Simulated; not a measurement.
# TlC6OF5: valence-band photoemission, part 2 of 4

Aim: the valence spectrum of TlC6OF5 from He I to hard X-rays, and which orbitals make each feature. Spin–orbit coupling is left out of the bands throughout.

DFT, PBE, plane-wave PAW, default files, scalar-relativistic (the session's first sound run).

So far: Set-up; Self-consistent run, DOS and bands.

### Step 2. Self-consistent run, DOS and bands (continued)

The broadened DOS, unweighted empty DOS has structure finer than the step of the table below, so its rows give means over 0.5 eV, whole bins alone (the curve runs from -0.973 to 11.3 eV). Peaks (eV: height): 4.23: 13.9, 6.63: 6.14, 8.63: 13.1.

Table of broadened DOS, unweighted empty DOS by E, zero at the valence-band maximum; means over each step:

E (eV), broadened DOS, unweighted empty DOS (states/eV/cell) and a bar:
```
      1.5        0.0 
      2.0        0.0 
      2.5        0.5 #
      3.0        2.6 #######
      3.5        5.8 ###############
      4.0       11.4 ##############################
      4.5       11.5 ##############################
      5.0        7.0 ##################
      5.5        4.9 #############
      6.0        3.4 #########
      6.5        5.4 ##############
      7.0        5.2 ##############
      7.5        5.2 ##############
      8.0        3.9 ##########
      8.5       11.0 #############################
      9.0        8.6 #######################
      9.5        8.7 #######################
     10.0        9.8 ##########################
     10.5        9.3 ########################
     11.0        9.9 ##########################
```

Recipe: projected DOS times atomic cross section and asymmetry factor (linear light, 0° from the polarisation), occupied states only, Fermi edge at 300 K, a Lorentzian width of 0.05 eV growing by 0.05 eV per eV of binding energy, and a resolution of 0.45 eV. Curves are cut 10 eV under the photon energy, above any shell that the free atom's threshold puts out of reach, or at the lower edge of the window: 8.9 eV at 21.2 eV, 28.1 eV at 60 eV, 28.1 eV at 1486.7 eV and 28.1 eV at 8047.8 eV. Matrix elements of the solid and inelastic losses aren't modelled, nor non-dipole terms, which matter above 3 keV.

Share of each shell in the spectrum's area (%), by photon energy:

```csv
shell,21.2 eV,60 eV,1486.7 eV,8047.8 eV
C 2s,0.6,4.0,3.8,1.7
C 2p,43.0,9.5,0.2,0.0
F 2s,0.0,6.0,27.8,17.5
F 2p,40.6,46.5,4.2,0.4
O 2s,0.0,1.3,3.6,2.0
O 2p,14.8,7.1,0.4,0.0
Tl 6s,0.5,0.0,1.8,7.0
Tl 5d,0.0,25.5,58.1,70.5
```

Cross sections used, in Mb an electron:

```csv
shell,21.2 eV,60 eV,1486.7 eV,8047.8 eV
C 2s,0.58,0.38,3.1e-4,2.0e-6
C 2p,2.7,0.33,9.8e-6,1.2e-8
F 2s,-,0.35,0.0014,1.2e-5
F 2p,2.0,1.1,1.3e-4,2.1e-7
O 2s,-,0.41,9.4e-4,7.3e-6
O 2p,2.7,0.89,6.3e-5,9.4e-8
Tl 6s,0.21,0.017,4.1e-4,2.2e-5
Tl 5d,-,2.0,0.0032,5.6e-5
```

At this level the gap is 2.47 eV on the path.

### Step 3. With r²SCAN

This step: DFT, r2SCAN, plane-wave PAW, default files, scalar-relativistic.

The run is repeated with r²SCAN on the same cell, to see how much the levels hang on the functional.

Contents of input.yaml:

```yaml
crystal:
  lattice:
    - [4.1823, 0.0, 0.0]
    - [-0.1356460491, 9.2078009095, 0.0]
    - [-1.9996716648, -2.8772402461, 9.0561951149]
  atoms:
    - { symbol: Tl, position: [0.81076, 0.64578, 0.67223] }
    - { symbol: Tl, position: [0.18924, 0.35422, 0.32777] }
    - { symbol: F, position: [0.8204, 0.9785, 0.1061] }
    - { symbol: F, position: [0.1796, 0.0215, 0.8939] }
    - { symbol: F, position: [0.351, 0.7422, 0.9856] }
    - { symbol: F, position: [0.649, 0.2578, 0.0144] }
    - { symbol: F, position: [0.1928, 0.787, 0.5008] }
    - { symbol: F, position: [0.8072, 0.213, 0.4992] }
    - { symbol: F, position: [0.2939, 0.5323, 0.1223] }
    - { symbol: F, position: [0.7061, 0.4677, 0.8777] }
    - { symbol: F, position: [0.2413, 0.9961, 0.3643] }
    - { symbol: F, position: [0.7587, 0.0039, 0.6357] }
    - { symbol: O, position: [0.7173, 0.547, 0.3846] }
    - { symbol: O, position: [0.2827, 0.453, 0.6154] }
    - { symbol: C, position: [0.977, 0.7737, 0.3736] }
    - { symbol: C, position: [0.023, 0.2263, 0.6264] }
    - { symbol: C, position: [0.5332, 0.6451, 0.1838] }
    - { symbol: C, position: [0.4668, 0.3549, 0.8162] }
    - { symbol: C, position: [0.7927, 0.8725, 0.1738] }
    - { symbol: C, position: [0.2073, 0.1275, 0.8262] }
    - { symbol: C, position: [0.5604, 0.7529, 0.1135] }
    - { symbol: C, position: [0.4396, 0.2471, 0.8865] }
    - { symbol: C, position: [0.004, 0.8812, 0.3047] }
    - { symbol: C, position: [0.996, 0.1188, 0.6953] }
    - { symbol: C, position: [0.7395, 0.6507, 0.3177] }
    - { symbol: C, position: [0.2605, 0.3493, 0.6823] }
kpoints:
  mp_grid: { grid: [6, 4, 4] }
  band_path:
    path:
      - [[0.0, 0.0, 0.0], [0.0, -0.5, 0.0]]
      - [[-0.5, 0.0, 0.0], [0.0, 0.0, 0.0], [0.0, 0.0, -0.5]]
      - [[0.5, 0.5, -0.5], [0.0, 0.0, 0.0], [0.5, 0.0, -0.5]]
      - [[0.0, 0.5, -0.5], [0.0, 0.0, 0.0], [0.5, -0.5, 0.0]]
    npoints: 8
scf:
  occupations: { method: fermi_dirac, width: 0.02 }
  n_extra_bands: 40
hamiltonian:
  xc: r2scan
  pseudopotentials: { kind: paw }
output:
  forces: true
  stress: true
  dos:
    projected:
      site_lists:
        Tl: [0, 1]
        F: [2, 3, 4, 5, 6, 7, 8, 9, 10, 11]
        O: [12, 13]
        C: [14, 15, 16, 17, 18, 19, 20, 21, 22, 23, 24, 25]
    de: 0.05
    e_range: [-30, 12]
    nscf_kmesh: { grid: [10, 4, 4] }
  fatbands: true
```

Started as:

```sh
dft run input.yaml --threads 4 --pin off --max-ram 8192MiB --backend cpu --events-out ev --progress --plain --runs-dir out
```

Numbers of over 12 decimals in the logs are rounded to 6 here.

Log:

```text
[...]
Crystal: 26 atoms, lattice volume = 348.752 Å³
Basis set: ecut = 500 eV, 8889 PW (Γ), exchange–correlation on 128×288×288 points (64 copies of the dense FFT grid, shifted against one another)
Bands: 118, of which v1, the nominal top of the filled ones, is band 78 counted from 1 (77 counted from 0)
Symmetry: 2 space group operations
[...]
k-points: 52 of 96
[...]
SCF iter   1: F=—  HF=-35159.815231 eV  |F-HF|=—  |Δ(HF+E_count)|=         —  Δρ=1.05e-2  dr2=3.56e-1  dr2_τ=3.27e0  ethr=1.77e-3  ⟨swp⟩=6.0  Hψ=26652  notcnv=0  defer=328
[...]
SCF iter   9: F=-35160.171677 eV  HF=-35160.171677 eV  |F-HF|=2.18e-9  |Δ(HF+E_count)|=   1.13e-7  Δρ=2.57e-6  dr2=2.36e-8  dr2_τ=2.36e-9  ethr=6.41e-11  ⟨swp⟩=14.7  Hψ=36247  notcnv=0
SCF 1 converged in 9 iterations: F = -35160.171677 eV  dr2 = 2.36e-8
[...]
NSCF: frozen V_eff on 60 k-points
[...]
SCF converged after 9 iterations
Free energy (F): -35160.171677 eV
[...]
Internal energy: -35160.171677 eV  (E = F + TS)
E sigma→0 (E₀):  -35160.171677 eV
Fermi energy:    4.754029 eV
[...]
--- Forces (eV/Å), atoms counted from 1 ---
  atom   1  Tl     0.00895504     0.02968361     0.03254588
  atom   2  Tl    -0.00895504    -0.02968361    -0.03254588
  atom   3  F     -0.08305225    -0.20427368     0.09538166
  atom   4  F      0.08305225     0.20427368    -0.09538166
  atom   5  F     -0.02343883    -0.01363378    -0.06174582
  atom   6  F      0.02343883     0.01363378     0.06174582
  atom   7  F      0.13343432    -0.14489112     0.31500213
  atom   8  F     -0.13343432     0.14489112    -0.31500213
  atom   9  F     -0.12215593    -0.13553044    -0.13553686
  atom  10  F      0.12215593     0.13553044     0.13553686
  atom  11  F     -0.16783199    -0.16691540    -0.10041575
  atom  12  F      0.16783199     0.16691540     0.10041575
  atom  13  O     -0.00376130    -0.09413771     0.10573917
  atom  14  O      0.00376130     0.09413771    -0.10573917
  atom  15  C      0.07724440    -0.32187416     0.39964609
  atom  16  C     -0.07724440     0.32187416    -0.39964609
  atom  17  C     -0.16464214    -0.05756798    -0.10003194
  atom  18  C      0.16464214     0.05756798     0.10003194
  atom  19  C      0.47745417     1.01186880    -0.32238800
  atom  20  C     -0.47745417    -1.01186880     0.32238800
  atom  21  C     -0.69422420    -0.23032907    -0.75561094
  atom  22  C      0.69422420     0.23032907     0.75561094
  atom  23  C      0.61561845     0.83368859     0.33018510
  atom  24  C     -0.61561845    -0.83368859    -0.33018510
  atom  25  C     -0.04741884    -0.45020200     0.21769865
  atom  26  C      0.04741884     0.45020200    -0.21769865
  max |Σ_I F_I| component: 0.00e0 eV/Å
--- Stress (GPa, compression-positive) ---
        1.460333       0.776967       1.408142
        0.776967       2.435267      -0.783236
        1.408141      -0.783238       2.966436
  P = ⅓ Tr σ = 2.2873 GPa (22.873 kbar)
--- Band table (eV; the first three rows and the last of 52) ---
  k-point 0: bands = [... 74 lower, 2.1227, 2.1904, 3.0703, 3.2705, 6.8022, 7.1655, 7.3419, 7.5005, ... 36 higher]
  k-point 1: bands = [... 74 lower, 2.0904, 2.1993, 3.0802, 3.2667, 6.6748, 7.1546, 7.3012, 7.3924, ... 36 higher]
  k-point 2: bands = [... 74 lower, 2.0215, 2.2083, 3.0904, 3.2626, 6.5826, 6.9861, 7.3473, 7.4139, ... 36 higher]
  k-point 51: bands = [... 74 lower, 2.6030, 2.6164, 3.1460, 3.2250, 6.8450, 7.1286, 7.7642, 7.9565, ... 36 higher]
```

The job ended after 3 min (4 threads of AMD EPYC 7B13 (Zen 3), shared host; peak memory 3.3 GiB; 12 min of CPU time).

This step gave:

| Quantity | Value |
| --- | --- |
| free energy | -35160.1717 eV |
| Fermi energy | 4.754 eV |
| pressure | 2.287 GPa |
| gap on the k-mesh | 2.821 eV |
| gap on the path | 2.821 eV |
| least direct gap on the path | 2.907 eV |

The electronic bands at the labelled points (eV, zero at the valence-band maximum; v1 is the highest filled band, c1 the lowest empty one):

```csv
point,v4,v3,v2,v1,c1,c2,c3,c4
Γ,-1.21,-1.14,-0.26,-0.06,3.47,3.84,4.01,4.17
halfway,-1.24,-1.12,-0.23,-0.08,3.21,3.86,4.04,4.11
X,-1.31,-1.10,-0.20,-0.12,3.06,3.70,4.03,4.17
jump to Y,-0.75,-0.69,-0.25,0.00,3.67,3.75,4.49,4.56
halfway,-1.07,-0.94,-0.28,-0.06,3.83,4.18,4.37,4.38
Γ,-1.21,-1.14,-0.26,-0.06,3.47,3.84,4.01,4.17
halfway,-1.24,-1.13,-0.25,-0.06,3.35,3.83,3.97,4.06
Z,-1.31,-1.12,-0.24,-0.07,3.25,3.66,4.02,4.08
jump to R2,-0.73,-0.71,-0.18,-0.10,3.52,3.80,4.44,4.63
halfway,-1.07,-0.94,-0.22,-0.11,3.71,4.14,4.34,4.42
Γ,-1.21,-1.14,-0.26,-0.06,3.47,3.84,4.01,4.17
halfway,-1.11,-0.91,-0.26,-0.08,3.75,4.31,4.35,4.46
T2,-0.78,-0.68,-0.17,-0.06,3.45,3.88,4.43,4.53
jump to U2,-1.20,-1.06,-0.22,-0.09,2.82,3.32,4.01,4.20
halfway,-1.20,-1.10,-0.22,-0.09,3.01,3.63,4.03,4.18
Γ,-1.21,-1.14,-0.26,-0.06,3.47,3.84,4.01,4.17
halfway,-1.11,-0.91,-0.27,-0.08,3.66,4.18,4.33,4.42
V2,-0.80,-0.63,-0.22,-0.07,3.69,3.78,4.49,4.64
```

Of the projections kept (Tl s, Tl p, Tl d, F p, O p, C s, C p, not projected), the largest for each band there; the rest of the weight can lie on other orbitals:

```csv
point,v4,v3,v2,v1,c1,c2,c3,c4
Γ,C p 0.69,O p 0.61,C p 0.59,C p 0.53,C p 0.29,Tl p 0.73,C p 0.75,Tl p 0.55
X,C p 0.70,O p 0.60,C p 0.59,C p 0.53,Tl p 0.46,Tl p 0.39,C p 0.77,C p 0.84
Y,C p 0.72,C p 0.73,C p 0.61,C p 0.50,Tl p 0.65,Tl p 0.74,C p 0.68,C p 0.81
Γ,C p 0.69,O p 0.61,C p 0.59,C p 0.53,C p 0.29,Tl p 0.73,C p 0.75,Tl p 0.55
Z,C p 0.69,O p 0.61,C p 0.59,C p 0.52,Tl p 0.43,C p 0.25,C p 0.64,Tl p 0.42
R2,C p 0.73,C p 0.73,C p 0.60,C p 0.50,Tl p 0.61,Tl p 0.77,C p 0.78,C p 0.80
```

Maxima picked by a test of local sharpness, so broad peaks and shoulders can be missing; peaks within 0.45 eV of a curve's cut are left out. Valence peaks, by row:

```csv
photon energy (eV),binding energy (eV),height (% of the maximum within 13 eV),main shell,its share (%)
21.2,8.122,84.99,C 2p,52.48
21.2,6.272,89.92,F 2p,63.27
21.2,4.872,100,F 2p,48.55
21.2,2.922,43.7,C 2p,51.52
21.2,1.972,39.58,O 2p,55.94
21.2,1.072,72.72,C 2p,60.19
21.2,0.1718,74.56,C 2p,66.11
40.8,27.72,6.341,F 2s,55.41
40.8,18.02,4.621,C 2s,37.39
40.8,14.67,10.32,C 2s,30.68
40.8,10.27,100,Tl 5d,81.81
40.8,8.272,42.95,F 2p,62.08
40.8,6.222,50.55,F 2p,78.57
40.8,4.972,48.59,F 2p,71.3
40.8,2.922,16.07,F 2p,43.82
40.8,1.972,14.95,O 2p,61.16
40.8,1.072,22.1,O 2p,36.23
40.8,0.1718,21.08,C 2p,42.66
900,27.67,35.55,F 2s,96.56
900,21.37,7.056,O 2s,63.69
900,14.67,8.963,C 2s,38.82
900,10.32,100,Tl 5d,94.58
900,6.272,11.79,F 2p,60.84
1487,27.67,20.17,F 2s,96.77
1487,14.62,5.414,C 2s,32.16
1487,10.32,100,Tl 5d,97.51
9252,27.67,10.77,F 2s,96.82
9252,10.32,100,Tl 5d,98.89
9252,4.972,4.622,Tl 6s,59.78
9252,1.072,4.497,Tl 6s,78.51
```

Spectra as before, but with a recipe of its own (widths, and in some runs the light), which changes peak heights and what is resolved: Gaussian 0.35 eV, Lorentzian 0.2 eV plus 0.08 times the binding energy, linear light, analyser at 10°, Fermi edge at 20 K; some photon energies differ too.

Side by side:

```csv
quantity,this run,base run,difference
gap on the path (eV),2.8213,2.4694,0.352
least direct gap on the path (eV),2.907,2.5543,0.353
gap on the k-mesh (eV),2.8213,2.4694,0.352
```

The two runs differ clearly in the gap on the k-mesh: 2.82 eV against 2.47 eV.

At this level the gap is 2.82 eV on the path.

[end of part 2 of 4]

[Logs are printed without paths, hosts, clocks, repeated set-up lines and the standing remarks that a program may print on its own settings, such as how far it seeks lower states.]

[Hosts, paths, dates, database ids (printed as entryN), source tags and the programs' standing remarks are cut or masked in the printed files.]

[Maps of the electrostatic potential energy from the program leave out the sawtooth potential of an applied field or a dipole correction, so their vacuum need not be flat; work functions include it.]

[Peak lists hold at most the 14 tallest peaks of each spectrum; further lines can be left out.]
